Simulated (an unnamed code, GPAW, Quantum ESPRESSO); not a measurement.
# Monolayer T-TaS2: surface electronic structure, part 2 of 9

Aim: the bands that angle-resolved photoemission would see on monolayer T-TaS2, and the vacuum level. The plain 1×1 cell leaves out the charge-density wave that the real sheet forms. Spin–orbit coupling is left out of the bands unless a step names it.

unnamed code, Quantum ESPRESSO 7.5 and GPAW 26.7.0; DFT, LDA, plane-wave PAW, default files, scalar-relativistic (the session's first sound run).

So far. Step 2 (The crystal that the slab is cut from): At the Fermi level the DOS is 1.65 states/eV a cell, and on the broadened curves Ta 5d holds 67 % of the total there.

**3. Relaxing the atoms**

System of this step: TaS2. The cell holds 3 atoms: 2 S and 1 Ta. Cell: a = 3.320 Å, b = 3.320 Å, c = 18.048 Å, α = 90.0°, β = 90.0°, γ = 120.0°. It derives from TaS2. How the cell was made: sheets cut from a layered crystal; 1 sheet. Regions: L1, 1 atom (1 S); L2, 1 atom (1 Ta); L3, 1 atom (1 S). Vacuum lies along c.

The cut or typed positions aren't at rest, and spectra shift with geometry, so the relaxation comes first. A dispersion term is on. Its parameters are those fitted for PBE, a rough choice beside LDA, which binds strongly by itself.

Contents of input.yaml:

```yaml
crystal:
  lattice:
    - [3.32, 0.0, 0.0]
    - [-1.66, 2.875204341, 0.0]
    - [0.0, 0.0, 18.0483333334]
  atoms:
    - { symbol: S, position: [0.333333333, 0.666666667, 0.584449164] }
    - { symbol: Ta, position: [0.666666667, 0.333333333, 0.5], spin: -0.6 }
    - { symbol: S, position: [0.0, 0.0, 0.415550836] }
magnetization:
  spin_polarized: true
kpoints:
  mp_grid: { grid: [6, 6, 1] }
scf:
  occupations: { method: fermi_dirac, width: 0.02 }
  n_extra_bands: 8
hamiltonian:
  xc: lda
  pseudopotentials: { kind: paw }
  dispersion: d3bj
output:
  forces: true
  write_potential: true
  volumetric_format: []
relax:
  f_tol: 0.03
  max_steps: 45
  cell: { fix: [c, alpha, beta] }
```

On the command line:

```console
$ dft run input.yaml --threads 4 --pin off --max-ram 12288MiB --backend cpu --events-out ev --progress --plain --runs-dir out
```

Numbers of over 12 decimals in the logs are rounded to 6 here.

The program printed:

```text
Warning: the engine holds no damping parameters fitted to this dispersion correction and functional, so the run takes those fitted to pbe (hamiltonian.dispersion, under Limitations)
[...]
Crystal: 3 atoms, lattice volume = 172.284 Å³
Basis set: ecut = 420 eV, 3421 PW (Γ)
Bands: 21, of which v1, the nominal top of the filled ones, is band 13 counted from 1 (12 counted from 0)
Symmetry: 12 space group operations
[...]
k-points: 7 of 36
[...]
Starting moments: Σ|m| = 0.6 μB on 1 of 3 sites
[...]
SCF iter   1: F=—  HF=-11426.296633 eV  |F-HF|=—  |Δ(HF+E_count)|=         —  Δρ=1.45e-2 (↑1.32e-2 ↓1.45e-2)  dr2=1.65e0  dr2_m=8.91e-3  M=-0.484 μB ∫|m|=0.486 μB  β_m=0.30  ethr=3.10e-3  ⟨swp⟩=8.9  Hψ=1986  notcnv=0
[...]
SCF iter   2: F=—  HF=-11425.682345 eV  |F-HF|=—  |Δ(HF+E_count)|=   6.14e-1  Δρ=7.36e-3 (↑6.87e-3 ↓7.36e-3)  dr2=3.00e-1  dr2_m=6.41e-3  M=-0.378 μB ∫|m|=0.387 μB  β_m=0.39  ethr=3.10e-3  ⟨swp⟩=2.8  Hψ=590  notcnv=0  defer=36
[...]
spin=Collinear: LDOS preconditioning applied to the charge; magnetization (m = ρ↑ − ρ↓) channel mixes plain (no charge-response kernel on spin).
SCF iter   3: F=—  HF=-11425.627320 eV  |F-HF|=—  |Δ(HF+E_count)|=         —  Δρ=4.24e-3 (↑4.24e-3 ↓3.94e-3)  dr2=3.98e-2  dr2_m=1.36e-2  M=-0.157 μB ∫|m|=0.159 μB  β_m=0.39  ethr=1.20e-3  ⟨swp⟩=2.0  Hψ=451  notcnv=0  defer=43
[...]
SCF iter  18: F=-11425.646233 eV  HF=-11425.646233 eV  |F-HF|=3.82e-11  |Δ(HF+E_count)|=   1.30e-9  Δρ=7.29e-8 (↑4.89e-8 ↓7.29e-8)  dr2=3.61e-11  dr2_m=1.30e-12  M=-0.009 μB ∫|m|=0.009 μB  ethr=1.00e-12  ⟨swp⟩=5.4  Hψ=1797  notcnv=0
SCF 1 converged in 18 iterations: F = -11425.646233 eV  dr2 = 3.61e-11
[...]
relax step   1: F+E_penalty+E_count = -11425.64623301 eV  Δ(F+E_penalty+E_count) = +0.000e0 eV  max|allowed force component| = 3.017e-1 eV/Å  Δτ_max = 0.0000 Å  P = -1.013 GPa  Ω = 172.284 Å³  fix = [c, alpha, beta]  reactions: c -0.866 GPa  (18 SCF iters, dr2 threshold 1.00e-7 eV, accepted)
Crystal: 3 atoms, lattice volume = 168.173 Å³
Basis set: ecut = 420 eV, 3349 PW (Γ)
[...]
Starting moments: Σ|m| = 0.6 μB on 1 of 3 sites; this step starts from the density that it was given
[...]
iter 1 solved again at ethr=3.05e-5 eV; its pass at ethr=3.10e-3 eV (dr2=7.61e-3 eV) is discarded
[...]
SCF iter  12: F=-11425.657811 eV  HF=-11425.657811 eV  |F-HF|=3.64e-11  |Δ(HF+E_count)|=   2.16e-9  Δρ=7.70e-8 (↑7.70e-8 ↓5.25e-8)  dr2=7.17e-12  dr2_m=4.88e-12  M=-0.075 μB ∫|m|=0.075 μB  ethr=1.55e-12  ⟨swp⟩=6.0  Hψ=1610  notcnv=0
SCF 2 converged in 12 iterations: F = -11425.657811 eV  dr2 = 7.17e-12
relax step   2: F+E_penalty+E_count = -11425.65781146 eV  Δ(F+E_penalty+E_count) = -1.158e-2 eV  max|allowed force component| = 1.483e-1 eV/Å  Δτ_max = 0.0076 Å  P = +0.359 GPa  Ω = 168.173 Å³  energy of the carried Pulay correction = +2.180e-4 eV  fix = [c, alpha, beta]  reactions: c +0.420 GPa  (12 SCF iters, dr2 threshold 3.00e-7 eV, accepted)
Crystal: 3 atoms, lattice volume = 168.535 Å³
Basis set: ecut = 420 eV, 3373 PW (Γ)
[...]
SCF iter  10: F=-11425.659409 eV  HF=-11425.659409 eV  |F-HF|=2.87e-10  |Δ(HF+E_count)|=   4.54e-9  Δρ=1.60e-7 (↑7.60e-8 ↓1.60e-7)  dr2=3.12e-10  dr2_m=3.61e-12  M=-0.085 μB ∫|m|=0.085 μB  ethr=1.28e-10  ⟨swp⟩=8.0  Hψ=1630  notcnv=0
SCF 3 converged in 10 iterations: F = -11425.659409 eV  dr2 = 3.12e-10
relax step   3: F+E_penalty+E_count = -11425.65940898 eV  Δ(F+E_penalty+E_count) = -1.598e-3 eV  max|allowed force component| = 5.373e-3 eV/Å  Δτ_max = 0.0082 Å  P = -0.010 GPa  Ω = 168.535 Å³  energy of the carried Pulay correction = +1.986e-4 eV  fix = [c, alpha, beta]  reactions: c +0.004 GPa  (10 SCF iters, dr2 threshold 3.00e-7 eV, accepted)
[...]
SCF iter   1: F=—  HF=-11425.659342 eV  |F-HF|=—  |Δ(HF+E_count)|=         —  Δρ=5.86e-6 (↑5.82e-6 ↓5.86e-6)  dr2=2.25e-8  dr2_m=2.36e-11  M=-0.085 μB ∫|m|=0.085 μB  β_m=0.65  ethr=1.36e-6  ⟨swp⟩=4.3  Hψ=2971  notcnv=0
eigensolver tolerance schedule: the retry pair's looser diagonalisation over-reported the residual by 15080.59 of it (diagonalisation noise at an unbounded share of the residual, at the tolerance the schedule requests for it); recorded, not acted on — ethr = c·dr2/N_el stays at c = 1.0e-1
[...]
SCF iter   2: F=—  HF=-11425.659236 eV  |F-HF|=—  |Δ(HF+E_count)|=   1.06e-4  Δρ=2.05e-6 (↑2.03e-6 ↓2.05e-6)  dr2=3.29e-9  dr2_m=4.27e-12  M=-0.085 μB ∫|m|=0.085 μB  β_m=0.62  ethr=9.01e-11  ⟨swp⟩=3.9  Hψ=705  notcnv=0
[...]
SCF iter   6: F=-11425.659236 eV  HF=-11425.659236 eV  |F-HF|=0.00e0  |Δ(HF+E_count)|=  9.09e-12  Δρ=1.79e-8 (↑1.72e-8 ↓1.79e-8)  dr2=7.05e-13  dr2_m=3.43e-13  M=-0.085 μB ∫|m|=0.085 μB  ethr=1.00e-12  ⟨swp⟩=5.6  Hψ=1361  notcnv=0
SCF 4 converged in 6 iterations: F = -11425.659236 eV  dr2 = 7.05e-13
relax step   4: F+E_penalty+E_count = -11425.65923558 eV  Δ(F+E_penalty+E_count) = +1.734e-4 eV  max|allowed force component| = 5.426e-3 eV/Å  Δτ_max = 0.0000 Å  P = -0.010 GPa  Ω = 168.535 Å³  fix = [c, alpha, beta]  reactions: c +0.004 GPa  stress off target by 1.78e-2 GPa on what of the cell is left free  SCF on the basis re-selected at this cell (its energy is not comparable with the rows above)  (6 SCF iters)
basis re-selected at this cell: Δ(F+E_penalty+E_count) = +1.734e-4 eV, ΔP = -0.001 GPa vs the last step (what re-selecting the basis moved, of the pressure what is left beyond the Pulay correction that the steps carried, after the strain that the cell walked since its last selection, with what the two solves' SCF thresholds leave and, on support functions, any second-order correction that the steps lacked; it is no m [...]
WARN: The output density's exchange-correlation potential varies sharply where the density is thin. Do not read a vacuum level from v_tot or v_xc, or from such a field of the output density. On a cell that repeats whose density bears no net charge and no dipole along the vacuum's axis use v_es (v_loc + v_h of the components); under efield.dipole_correction with no amplitude use v_es + v_field, which holds any externa [...]
SCF converged after 6 iterations
Magnetization: -0.0849 μB (12.4575 up, 12.5425 down)
Absolute magnetization: 0.0850 μB (∫|ρ↑−ρ↓|, with the PAW one-centre terms)
[...]
Per-site moments (μB) at R_I (Å): [(-0.00858798, 1.003579), (-0.033360, 1.003579), (-0.00858798, 1.003579)]
Free energy (F): -11425.659236 eV
[...]
Internal energy: -11425.651785 eV  (E = F + TS)
E sigma→0 (E₀):  -11425.655510 eV
Entropy (-TS):   -0.007451 eV (-2.484 meV/atom)
Fermi energy:    0.177548 eV
[...]
--- Forces (eV/Å), atoms counted from 1 ---
  atom   1  S     -0.00000000     0.00000000     0.00542557
  atom   2  Ta    -0.00000000    -0.00000000     0.00000000
  atom   3  S      0.00000000    -0.00000000    -0.00542557
  max |Σ_I F_I| component: 4.63e-18 eV/Å
--- Stress (GPa, compression-positive) ---
       -0.017777       0.000000      -0.000000
        0.000000      -0.017777       0.000000
       -0.000000       0.000000       0.004122
  P = ⅓ Tr σ = -0.0105 GPa (-0.105 kbar)
--- Band table (eV; the first three rows and the last of 14) ---
  k-point 0 ↑: bands = [... 9 lower, -2.6897, -0.4625, -0.4625, 0.2150, 0.2150, 0.3563, 4.3114, 4.3114, ... 4 higher]
  k-point 1 ↑: bands = [... 9 lower, -2.7979, -1.9902, -1.5268, -0.0690, 1.2657, 1.3797, 3.5082, 4.2703, ... 4 higher]
  k-point 2 ↑: bands = [... 9 lower, -3.6563, -2.5012, -1.8545, -0.8986, 2.2837, 2.2914, 4.5206, 4.6660, ... 4 higher]
  k-point 6 ↓: bands = [... 9 lower, -3.5992, -3.5992, -3.4547, 1.6164, 1.7286, 1.7286, 4.6412, 4.6412, ... 4 higher]
--- Relaxed structure (3 steps of the walk, 3 accepted, 1 SCFs on fresh bases) ---
  F+E_penalty+E_count = -11425.65923558 eV   max|allowed force component| = 5.426e-3 eV/Å   (the final SCF, on the basis selected at the relaxed cell)
  cell:  # Å, volume = 168.5347 Å³
    - [3.283680, 0, 0]
    - [-1.641840, 2.843750, 0]
    - [0, 0, 18.0483333334]
  atoms:
    - { symbol: S, position: [0.333333, 0.666667, 0.584482] }
    - { symbol: Ta, position: [0.666667, 0.333333, 0.500000] }
    - { symbol: S, position: [0, 0, 0.415518] }
```

Wall time 4.8 s (4 threads of Intel Xeon Platinum 8375C at 2.90GHz (Ice Lake), shared host); peak memory 0.57 GiB; 16 s of CPU time.

The steps of the relaxation:

```
step  energy less that of the first step (eV)  largest force component (eV/Å)  pressure (GPa)  volume (Å³)
   1                                   0.0000                          0.3017           -1.01       172.28
   2                                  -0.0116                          0.1483            0.36       168.17
   3                                  -0.0132                          0.0054           -0.01       168.53
  4*                                  -0.0130                          0.0054           -0.01       168.53
```

Relaxation steps marked * repeat the geometry before them on a plane-wave basis chosen anew for their cell, so energy and pressure can jump there.

The run keeps the 12 symmetry operations that it works with, so distortions that break them were not tested.

```
cell as run  before  after  change
      a (Å)   3.320  3.284  -1.1 %
      b (Å)   3.320  3.284  -1.1 %
```

The relaxed structure:

```xyz
3
Lattice="3.2837 0.0000 0.0000 -1.6418 2.8438 0.0000 0.0000 0.0000 18.0483" Properties=species:S:1:pos:R:3
S     0.0000    1.8958   10.5489
Ta    1.6418    0.9479    9.0242
S     0.0000    0.0000    7.4994
```

This step gave:

```
free energy               : -11425.6592 eV
energy at zero smearing   : -11425.6555 eV
smearing term TS          : 0.007451 eV
Fermi energy              : 0.1775 eV
magnetization             : -0.08493 μB
absolute magnetization    : 0.08499 μB
site moments              : -0.008588, -0.03336, -0.008588 μB
pressure                  : -0.01048 GPa
work function, upper face : 5.101 eV
work function, lower face : 5.101 eV
```

The relaxation ends with a largest force component of 0.0054 eV/Å.

**4. Bands by layer**

The main run: bands along the zone's path, the projected DOS and the planar potential.

Contents of input.yaml:

```yaml
crystal:
  lattice:
    - [3.2836799835, 0.0, 0.0]
    - [-1.6418399917, 2.8437502836, 0.0]
    - [0.0, 0.0, 18.0483333334]
  atoms:
    - { symbol: S, position: [0.3333333333, 0.6666666667, 0.5844823017] }
    - { symbol: Ta, position: [0.6666666667, 0.3333333333, 0.5], spin: -0.6 }
    - { symbol: S, position: [0.0, 0.0, 0.4155176983] }
magnetization:
  spin_polarized: true
kpoints:
  mp_grid: { grid: [12, 12, 1] }
scf:
  occupations: { method: fermi_dirac, width: 0.02 }
  n_extra_bands: 8
hamiltonian:
  xc: lda
  pseudopotentials: { kind: paw }
output:
  forces: true
  write_potential: true
  volumetric_format: []
  efg: { contact_densities: true }
  dos:
    projected: true
    de: 0.05
    e_range: [-30, 12]
    method: { smearing: { sigma: 0.12, scheme: gaussian } }
  eigenstates:
    kpoints:
      - [0.33333333, 0.33333333, 0.0]
      - [0.31666667, 0.31666667, 0.0]
      - [0.3, 0.3, 0.0]
      - [0.28333333, 0.28333333, 0.0]
      - [0.26666667, 0.26666667, 0.0]
      - [0.25, 0.25, 0.0]
      # [... 40 more points ...]
      - [0.36666667, 0.26666667, 0.0]
      - [0.35, 0.3, 0.0]
    e_range: [-8.0, 6.0]
    unfold:
      supercell_matrix: [[1, 0, 0], [0, 1, 0], [0, 0, 1]]
      layers:
        axis: 3
        edges: [0.193891, 0.436638, 0.466756, 0.533244, 0.563362, 0.806109]
```

The program printed:

```text
[...]
Crystal: 3 atoms, lattice volume = 168.535 Å³
Basis set: ecut = 420 eV, 3373 PW (Γ)
Bands: 21, of which v1, the nominal top of the filled ones, is band 13 counted from 1 (12 counted from 0)
Symmetry: 12 space group operations
[...]
k-points: 19 of 144
[...]
Starting moments: Σ|m| = 0.6 μB on 1 of 3 sites
[...]
SCF iter   1: F=—  HF=-11425.526386 eV  |F-HF|=—  |Δ(HF+E_count)|=         —  Δρ=1.63e-2 (↑1.28e-2 ↓1.63e-2)  dr2=1.63e0  dr2_m=4.00e-2  M=-0.098 μB ∫|m|=0.101 μB  β_m=0.30  ethr=3.10e-3  ⟨swp⟩=9.1  Hψ=5628  notcnv=0  defer=2
[...]
SCF iter  10: F=-11424.820460 eV  HF=-11424.820460 eV  |F-HF|=9.09e-12  |Δ(HF+E_count)|=  8.91e-11  Δρ=2.62e-8 (↑1.91e-8 ↓2.62e-8)  dr2=1.99e-12  dr2_m=1.15e-13  M=-0.000 μB ∫|m|=0.000 μB  ethr=1.00e-12  ⟨swp⟩=14.6  Hψ=5909  notcnv=0
SCF 1 converged in 10 iterations: F = -11424.820460 eV  dr2 = 1.99e-12
[...]
WARN: the starting moments were not kept: the SCF closed with an absolute magnetisation of 1.6e-7 μB, where they sum to 0.6 μB in size (1 site). That is at most 0.1 of that sum. Measured as dr2_m measures the in/out step, that magnetisation stands 2.8e-15 eV from none, at or under the dr2_threshold of 1.0e-7 eV: it is no larger than a step whose dr2_m would equal this threshold. The system may hold no moment; this SC [...]
[...]
NSCF: frozen V_eff on 48 k-points
SCF converged after 10 iterations
Magnetization: -0.0000 μB (12.5000 up, 12.5000 down)
Absolute magnetization: 0.0000 μB (∫|ρ↑−ρ↓|, with the PAW one-centre terms)
[...]
Per-site moments (μB) at R_I (Å): [(-2.741273574125683e-8, 1.003579), (1.2973412003966909e-8, 1.003579), (-2.7412735689188096e-8, 1.003579)]
Free energy (F): -11424.820460 eV
[...]
Internal energy: -11424.818194 eV  (E = F + TS)
E sigma→0 (E₀):  -11424.819327 eV
Entropy (-TS):   -0.002266 eV (-0.755 meV/atom)
Fermi energy:    0.040727 eV
[...]
--- Forces (eV/Å), atoms counted from 1 ---
  atom   1  S     -0.00000000     0.00000000     0.15388913
  atom   2  Ta     0.00000000     0.00000000     0.00000000
  atom   3  S      0.00000000    -0.00000000    -0.15388913
  max |Σ_I F_I| component: 2.78e-17 eV/Å
[...]
atom   1  S  V_zz =    -1.630678   η = 0.0000   by run symmetry: allowed
            electrostatic potential = -1625.965016 V   contact ρ = 19606.162390 e/Å³   contact ρ_s (e/Å³): all electrons +0.000000, valence +0.000000
  atom   2  Ta V_zz =   -18.596384   η = 0.0000   by run symmetry: allowed
[...]
atom   3  S  V_zz =    -1.630678   η = 0.0000   by run symmetry: allowed
[...]
--- Band table (eV; the first three rows and the last of 38) ---
  k-point 0 ↑: bands = [... 9 lower, -2.7036, -0.4877, -0.4877, 0.1735, 0.1735, 0.3218, 4.2850, 4.2850, ... 4 higher]
  k-point 1 ↑: bands = [... 9 lower, -2.3747, -1.3995, -0.9850, 0.1745, 0.6972, 0.7369, 3.8924, 4.2464, ... 4 higher]
  k-point 2 ↑: bands = [... 9 lower, -2.8273, -2.0082, -1.5565, -0.1061, 1.2342, 1.3444, 3.4831, 4.2420, ... 4 higher]
  k-point 18 ↓: bands = [... 9 lower, -3.5994, -3.5994, -3.4679, 1.6094, 1.7274, 1.7274, 4.6320, 4.6320, ... 4 higher]
```

Run time: 5.5 s. Hardware: 4 threads; peak memory 0.69 GiB; 19 s of CPU time.

This step gave:

| Quantity | Value |
| --- | --- |
| free energy | -11424.8205 eV |
| energy at zero smearing | -11424.8193 eV |
| smearing term TS | 0.002266 eV |
| Fermi energy | 0.04073 eV |
| share of occupied states in no projected shell | 0.0115 of the occupied states in the window |
| DOS at the Fermi level | 1.500 states/eV/cell |
| work function, upper face | 5.243 eV |
| work function, lower face | 5.243 eV |

A(k,E), total, spin up over k along the path and E. Zero: Fermi level.

Ten even steps from '0' (0.02 eV⁻¹) to '9' (4.10 eV⁻¹), each cell a mean:
```
220000221247874333341001132132
013321346431013323300001101200
002444100000000010000133332000
022002200000000000015533335400
310000131000000001562000000364
763100002200000155200000000016
014653333451015610000000000120
000013333359994100000000001200
000000000001421232000000022000
000000000015562001332100210000
000000000251014310012333100000
000001334420002356533333200000
000132014433233411232111320000
123201453001210020001332254321
974246312322322345333211113479
124851131134443102213544455521
013113312310001321342124421220
653346652000000013333332233356
543431013200000133331000000035
001000000133333200002200001310
000000000000000000000133331000
000000000000000000000000000000
```
Columns: k along the path (Å⁻¹) from 0 to 3.02; rows upwards: E (eV) from -7.7 to 4.47.

A(k,E), total, spin dn over k along the path and E. Zero: Fermi level.

Ten even steps from '0' (0.02 eV⁻¹) to '9' (4.10 eV⁻¹), each cell a mean:
```
220000221247874333341001132132
013321346431013323300001101200
002444100000000010000133332000
022002200000000000015533335400
310000131000000001562000000364
763100002200000155200000000016
014653333451015610000000000120
000013333359994100000000001200
000000000001421232000000022000
000000000015562001332100210000
000000000251014310012333100000
000001334420002356533333200000
000132014433233411232111320000
123201453001210020001332254321
974246312322322345333211113479
124851131134443102213544455521
013113312310001321342124421220
653346652000000013333332233356
543431013200000133331000000035
001000000133333200002200001310
000000000000000000000133331000
000000000000000000000000000000
```
Columns: k along the path (Å⁻¹) from 0 to 3.02; rows upwards: E (eV) from -7.7 to 4.47.

A(k,E), top over k along the path and E. Zero: Fermi level.

Values in eV⁻¹, 12 rows by 16 columns, each cell a mean:
```
0.30 0.30 0.14 0.50 0.84 1.00 1.20 1.09 0.72 0.70 0.49 0.12 0.18 0.40 0.40 0.31
0.04 0.19 0.40 0.33 0.12 0.10 0.06 0.08 0.28 0.17 0.08 0.24 0.14 0.17 0.13 0.04
0.46 0.06 0.04 0.15 0.25 0.05 0.03 0.04 0.12 0.50 0.42 0.08 0.02 0.04 0.22 0.50
0.25 0.57 0.59 0.46 0.51 0.65 0.22 0.50 0.62 0.16 0.03 0.02 0.01 0.02 0.14 0.21
0.02 0.03 0.09 0.25 0.30 0.39 1.11 0.59 0.34 0.22 0.05 0.03 0.03 0.23 0.23 0.02
0.02 0.02 0.03 0.07 0.13 0.68 0.79 0.93 0.40 0.23 0.37 0.42 0.44 0.21 0.03 0.02
0.04 0.09 0.52 0.64 0.99 0.90 0.26 0.55 0.98 1.06 0.99 0.67 0.69 0.37 0.07 0.04
1.08 0.76 0.54 0.92 0.61 0.17 0.42 0.24 0.46 0.40 0.38 0.59 0.54 0.85 0.86 1.02
0.70 1.31 1.11 0.42 0.41 0.55 0.54 0.57 0.38 0.60 0.70 0.88 0.88 0.92 1.26 0.76
1.17 0.64 0.83 1.01 0.53 0.09 0.03 0.04 0.27 0.71 0.72 0.60 0.67 0.63 0.61 1.15
0.40 0.54 0.23 0.06 0.27 0.42 0.41 0.41 0.40 0.17 0.35 0.33 0.08 0.14 0.48 0.41
0.03 0.03 0.02 0.01 0.02 0.03 0.05 0.04 0.02 0.02 0.02 0.19 0.43 0.38 0.08 0.03
```
Columns: k along the path (Å⁻¹) from 0 to 3.02; rows upwards: E (eV) from -7.7 to 4.47.

[end of part 2 of 9]

[Logs are printed without paths, hosts, clocks, repeated set-up lines and the standing remarks that a program may print on its own settings, such as how far it seeks lower states.]

[Hosts, paths, dates, database ids (printed as entryN), source tags and the programs' standing remarks are cut or masked in the printed files.]

[Maps of the electrostatic potential energy from the unnamed code leave out the sawtooth potential of an applied field or a dipole correction, so their vacuum need not be flat; work functions include it.]
